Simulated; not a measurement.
All by the program, PBE, independent particles, with spin-orbit coupling, without spin polarisation; meshes and broadenings differ.

Q: Order these by Drude plasma energy along the first axis, lowest first.
A. W2C (P-3m1), 12.7 Å³ an atom
B. TaC (Fm-3m), 11.0 Å³ an atom
C. NbC (Fm-3m), 11.2 Å³ an atom
D. HfC (Fm-3m), 12.6 Å³ an atom

A: D (3.30 eV), A (6.20 eV), C (7.49 eV), B (8.27 eV).

For reference: TaC, a metal, with a Drude term, main peak of the conductivity above 1 eV at 8.92 eV; NbC, a metal, with a Drude term, main peak of the conductivity above 1 eV at 7.70 eV; W2C, a metal, with a Drude term, main peak of the conductivity above 1 eV at 4.41 eV; HfC, a metal, with a Drude term, main peak of the conductivity above 1 eV at 7.29 eV.

Wall times in the study that this comes from, which may hold more runs than are used here (cutoff 420 eV), on shared hosts:

| run | level | formula | atoms | k-mesh | dense mesh | hardware | wall time |
| --- | --- | --- | --- | --- | --- | --- | --- |
| SCF and bands | PBE | TaC | 2 | 9×9×9 | – | 4 threads of Intel Xeon Platinum 8559C (Emerald Rapids) | 0.37 s |
| SCF and optical response | PBE, spin-orbit | TaC | 2 | 11×11×11 | 14×14×14 | 4 threads of Intel Xeon Platinum 8559C (Emerald Rapids) | 18 s |
| SCF and bands | PBE | NbC | 2 | 9×9×9 | – | 4 threads of Intel Xeon Platinum 8488C (Sapphire Rapids) | 5.6 s |
| SCF and optical response | PBE, spin-orbit | NbC | 2 | 11×11×11 | 14×14×14 | 4 threads of Intel Xeon Platinum 8488C (Sapphire Rapids) | 42 s |
| SCF and bands | PBE | W2C | 3 | 8×8×5 | – | 4 threads of Intel Xeon Platinum 8488C (Sapphire Rapids) | 2 s |
| SCF and optical response | PBE, spin-orbit | W2C | 3 | 11×11×6 | 15×15×7 | 4 threads of Intel Xeon Platinum 8488C (Sapphire Rapids) | 8.7 min |
| SCF and bands | PBE | HfC | 2 | 8×8×8 | – | 4 threads of Intel Xeon Platinum 8488C (Sapphire Rapids) | 1.9 s |
| SCF and optical response | PBE, spin-orbit | HfC | 2 | 11×11×11 | 14×14×14 | 4 threads of Intel Xeon Platinum 8488C (Sapphire Rapids) | 96 s |
